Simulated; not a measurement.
# Calculated records

Some values are withheld and marked by numbers in brackets.

**NiH2O2 (model structure) sheet: optical absorption**

The cell holds 5 atoms: 1 Ni, 2 O and 2 H. Cell: a = 3.158 Å, b = 3.158 Å, c = 18.930 Å, α = 90.0°, β = 90.0°, γ = 60.0°. All Mg replaced by Ni in a single layer of MgH2O2. Vacuum lies along c.

```xyz
5
Lattice="3.1583 -0.0060 0.0000 1.5844 2.7321 0.0000 0.0000 0.0000 18.9300" Properties=species:S:1:pos:R:3
Ni    1.5092    0.9867    9.4650
O    -0.0717    0.0780   10.4610
O     3.0901    1.8954    8.4690
H     3.0866    0.0720   11.4291
H     3.0901    1.8955    7.5009
```

| Property | Result |
| --- | --- |
| method | DFT, PBE, plane-wave PAW, default files, scalar-relativistic, independent-particle optical response without local fields (and 2 further levels or steps) |
| program | unnamed code |
| settings of one run | response mesh 15×15×1, line width 0.1 eV, cutoff 420 eV, Gaussian occupations, smearing width 0.02 eV, geometry relaxed, collinear spin, starting moments 1 0 0 0 0 μB |
| cost | 3 runs, 51 s in all on 4 threads of AMD EPYC 9R45, shared host (the runs of this entry) |
| notes | Values taken over the cell’s volume include its vacuum. The program’s warnings: near symmetry operations not taken, optics gap not shown off mesh and stability check not made. Excitons and phonon-assisted transitions are missing, and so are local fields; PBE gaps are as a rule too small, which pulls the onset down and the polarisability up. The magnetic state comes from one start and need not be the lowest. |
| gap on the path | 1.09 eV |
| static polarisability along x | 1.34 Å |
| onset (0.5 % absorbance, or the direct gap if higher) | [1] |
| strongest absorbance peak | 12.6 eV |
| peak absorbance | 9.07 % |

Fill in the bracketed values.

[1] onset (0.5 % absorbance, or the direct gap if higher) (NiH2O2 (model structure)): 1.69 eV. The absorbance passes 0.5 % only at 1.69 eV, 0.59 eV above the least direct gap: the lowest transitions are weak or forbidden for this polarisation, or few states take part.

[Logs are printed without paths, hosts, clocks, repeated set-up lines and the standing remarks that a program may print on its own settings, such as how far it seeks lower states.]

[Hosts, paths, dates, database ids (printed as entryN), source tags and the programs' standing remarks are cut or masked in the printed files.]
